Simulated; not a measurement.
# Screening in SrSnO3 (Pm-3m)

Aim: the electronic dielectric constant of SrSnO3 (Pm-3m) by perturbation theory, a sum over states and the RPA step of G0W0.

Program: an electronic-structure code. Level of theory: linear response on LDA, plane waves, PAW. Results are calculated unless marked as measured.

Report form: the programs' logs are mostly left out.

The database entry behind the starting cell is an old determination (1946), so it need not match the best structure at ambient conditions.

### 1. Starting point

It takes space group Pm-3m (No. 221, cubic). Conventional cell: a = 4.025 Å, b = 4.025 Å, c = 4.025 Å, α = 90.00°, β = 90.00°, γ = 90.00°. Nearest to Sr lie 12 O at 2.85 Å. Nearest to Sn lie 6 O at 2.01 Å. Nearest to O lie 2 Sn at 2.01 Å and 4 Sr at 2.85 Å. Farther neighbours and most contacts between anions are not listed.

The cell and positions come from the Crystallography Open Database and are kept as given unless a step says otherwise. The default PAW set here is soft_2. Its files were made with PBE.

### 2. Response to a homogeneous field

The response to a uniform field gives ε∞, a yardstick for the screening that GW builds on its mesh.

This step: dielectric response by perturbation theory, LDA, plane waves, PAW.

Contents of input.yaml:

```yaml
crystal:
  lattice:
    - [4.0254, 0.0, 0.0]
    - [0.0, 4.0254, 0.0]
    - [0.0, 0.0, 4.0254]
  atoms:
    - { symbol: Sr, position: [0.5, 0.5, 0.5] }
    - { symbol: Sn, position: [0.0, 0.0, 0.0] }
    - { symbol: O, position: [0.5, 0.0, 0.0] }
    - { symbol: O, position: [0.0, 0.5, 0.0] }
    - { symbol: O, position: [0.0, 0.0, 0.5] }
kpoints:
  mp_grid: { grid: [6, 6, 6] }
hamiltonian:
  xc: lda
scf:
  occupations: { method: fixed }
dielectric: {}
```

Started as:

```console
dft run input.yaml --threads 3 --pin off --max-ram 92160MiB --backend cuda --events-out ev --progress --plain --runs-dir out --devices 1 --max-vram 13GiB  # rebuilt from the run's record
```

The job ended after 10 s (1 × NVIDIA H100 80GB HBM3 (shared by 6 runs) with 3 threads of AMD EPYC 7R13 (Zen 3), shared host; peak memory 1.2 GiB; 20 s of CPU time).

This step gave:

```
stated error of ε∞ : 0.012
```

One over ε∞ averages 0.24, near the quarter of exact exchange in PBE0.

High-frequency dielectric tensor:

```
4.24 0.00 0.00
0.00 4.24 0.00
0.00 0.00 4.24
```

Born effective charge (e), principal values of the symmetric part by kind of site:

| atom | atoms with these values | low | middle | high | mean |
| --- | --- | --- | --- | --- | --- |
| Sr1 | 1 | 2.58 | 2.58 | 2.58 | 2.58 |
| Sn2 | 1 | 4.25 | 4.25 | 4.25 | 4.25 |
| O3 | 3 | -3.27 | -1.78 | -1.78 | -2.28 |

In full for Sr1:

```
2.58 0.00 0.00
0.00 2.58 0.00
0.00 0.00 2.58
```

### 3. Independent-particle spectrum

The independent-particle spectrum shows where the oscillator strength lies, before excitons and local fields.

This step: independent-particle optics on LDA, plane waves, PAW.

Edit input.yaml of step 2 so:

```diff
@@ -17,2 +17,4 @@
   occupations: { method: fixed }
-dielectric: {}
+  n_extra_bands: 44
+output:
+  optics: { e_range: [0, 25], de: 0.1, sigma: 0.2 }
```

Wall time 15 s (1 × NVIDIA H100 80GB HBM3 (shared by 6 runs) with 3 threads); peak memory 1.2 GiB.

Numbers from this step:

```yaml
eps_infinity_without_local_fields_xx_yy_zz: 4.382, 4.382, 4.382
electrons_in_the_f_sum_xx_yy_zz: 31.14, 31.14, 31.14
bands_in_the_explicit_sum_the_static_value_is_completed_to_all_bands: 65
```

The sum gives ε∞ = 4.38 without local fields.

The ε₂, xx=yy=zz has structure finer than the step of the table below, so its rows give means over 1 eV, whole bins alone (the curve runs from 0 to 25 eV). Peaks (eV: height): 7.6: 6.38, 8.8: 4.78, 17.0: 2.46, 22.6: 3.69.

Independent particles, no local fields, Gaussian width 0.2 eV. Table of ε₂, xx=yy=zz by photon energy; means over each step:

photon energy (eV), ε₂, xx=yy=zz and a bar:
```
        1       0.00 
        2       0.02 
        3       0.62 ####
        4       0.87 #####
        5       1.02 ######
        6       2.69 ###############
        7       5.27 ##############################
        8       5.02 #############################
        9       4.15 ########################
       10       2.95 #################
       11       3.00 #################
       12       2.63 ###############
       13       2.56 ###############
       14       2.01 ###########
       15       1.41 ########
       16       1.29 #######
       17       2.17 ############
       18       1.24 #######
       19       0.98 ######
       20       0.97 ######
       21       1.83 ##########
       22       2.93 #################
       23       2.95 #################
       24       1.27 #######
```

Independent particles, no local fields, Gaussian width 0.2 eV. Table of loss function, xx=yy=zz by photon energy; read off at these points:

photon energy (eV), loss function, xx=yy=zz and a bar:
```
      2.0       0.00 
      3.0       0.03 #
      4.0       0.03 #
      5.0       0.03 #
      6.0       0.05 #
      7.0       0.10 ##
      8.0       0.19 ####
      9.0       0.22 #####
     10.0       0.33 #######
     11.0       0.28 ######
     12.0       0.36 ########
     13.0       0.36 ########
     14.0       0.51 ############
     14.5       0.65 ###############
     15.0       0.55 #############
     16.0       0.48 ###########
     17.0       0.36 ########
     18.0       0.74 #################
     19.0       0.59 #############
     20.0       0.31 #######
     21.0       0.27 ######
     22.0       0.31 #######
     23.0       0.30 #######
     24.0       0.55 #############
     25.0       1.31 ##############################
```

### 4. RPA screening from the G0W0 run

Now the one-shot GW correction: screening in the RPA, then the self-energy of the levels asked for.

This step: G0W0 on LDA, plane waves, PAW.

input.yaml, the sections that differ from step 3:

```yaml
kpoints:
  mp_grid: { grid: [4, 4, 4] }
scf:
  occupations: { method: fixed }
gw:
  n_empty_bands: 516
  ecut_chi: 230.0
  qp_bands: [v2, c2]
  qp_kpoints: band_edges
  screening: { model: contour_deformation }
# crystal, hamiltonian: as in step 3
# output: removed
```

Elapsed: 16 s, on 1 × NVIDIA H100 80GB HBM3 (shared by 6 runs) with 3 threads; peak memory 1.7 GiB.

This step gave:

| Quantity | Value |
| --- | --- |
| bands summed | 537 |
| RPA ε∞ on this mesh (eigenvalues) | 4.238, 4.238, 4.238 |
| plane waves in the screening matrix | 485 |
| G0W0 gap on the mesh | 3.487 eV |
| k of the valence top | -0.5, -0.5, -0.5 |
| k of the conduction bottom | 0, 0, 0 |
| starting gap on the mesh | 1.622 eV |
| least direct G0W0 gap on the computed points | 4.337 eV |

The gap on the mesh goes from 1.62 eV to 3.49 eV, a correction of +1.86 eV. Between the two edge states, bare exchange in place of the xc potential would open the gap by 10.39 eV, and correlation takes back 8.52 eV.

Mean over the mesh in bins of 0.25 1/Å. The static inverse dielectric function, diagonal by length of q+G:

| length of q+G (Å⁻¹) | static inverse dielectric function, diagonal |
| --- | --- |
| 0.50 | 0.294 |
| 0.82 | 0.356 |
| 1.01 | 0.400 |
| 1.24 | 0.455 |
| 1.51 | 0.515 |
| 1.74 | 0.562 |
| 2.02 | 0.619 |
| 2.26 | 0.663 |
| 2.52 | 0.706 |
| 2.79 | 0.748 |
| 3.01 | 0.778 |
| 3.25 | 0.805 |
| 3.51 | 0.831 |
| 3.75 | 0.851 |
| 3.99 | 0.869 |
| 4.25 | 0.886 |
| 4.50 | 0.900 |
| 4.76 | 0.913 |
| 5.01 | 0.924 |
| 5.25 | 0.934 |
| 5.51 | 0.943 |
| 5.75 | 0.951 |
| 6.00 | 0.958 |
| 6.26 | 0.964 |
| 6.49 | 0.969 |
| 6.75 | 0.974 |
| 7.01 | 0.978 |
| 7.26 | 0.981 |
| 7.51 | 0.984 |
| 7.70 | 0.986 |

### 5. The values together

Times are wall times on 1 × NVIDIA H100 80GB HBM3 (shared by 6 runs) with 3 threads of AMD EPYC 7R13 (Zen 3), shared host, good to a factor of about two.

| method | mesh | ε∞, low | middle | high | mean | time |
| --- | --- | --- | --- | --- | --- | --- |
| perturbation theory (local fields and xc kernel) | 6×6×6 (response on 216 points) | 4.24 | 4.24 | 4.24 | 4.24 | 10 s |
| sum over states (no local fields) | 6×6×6 | 4.38 | 4.38 | 4.38 | 4.38 | 15 s |
| RPA with local fields, on the GW mesh | 4×4×4 | 4.24 | 4.24 | 4.24 | 4.24 | 16 s |

### 6. Results

* perturbation theory (local fields and xc kernel): 4.24, 4.24, 4.24
* sum over states (no local fields): 4.38, 4.38, 4.38
* RPA with local fields, on the GW mesh: 4.24, 4.24, 4.24

Mean Born effective charge: Sr1 2.58, Sn2 4.25, O3 -2.28 e. Distinct peaks of the ε₂, xx=yy=zz stand at 7.6, 8.8, 17.0 and 22.6 eV; the one at 7.6 eV is strongest. Distinct peaks of the loss function, xx=yy=zz stand at 14.5 and 17.9 eV; the one at 17.9 eV is strongest. The sum without local fields gives 4.38 in the mean against 4.24 by perturbation theory; local fields lower ε∞ and the xc kernel gives part of it back, though the sum also carries the error of its own mesh. The RPA values on the 4×4×4 mesh average 1.00 times those of perturbation theory (means 4.24 and 4.24). Without the xc kernel RPA should lie a little lower; here the means agree. LDA usually puts the gap too low, which tends to raise ε∞. Ions are clamped, so the lattice part of the static constant is not in these numbers.

[Paths, hosts, dates, memory and timing lines, banners, echoed tables and standing remarks are left out of the program output.]

[Logs are printed without paths, hosts, clocks, repeated set-up lines and the standing remarks that a program may print on its own settings, such as how far it seeks lower states.]

[Runs of the session that timed out or met a known fault of the program may be left out.]

[Cells called generated may have been cut or substituted from an entry of the Crystallography Open Database or the Materials Project.]

[Hosts, paths, dates, database ids (printed as entryN), source tags and the programs' standing remarks are cut or masked in the printed files.]
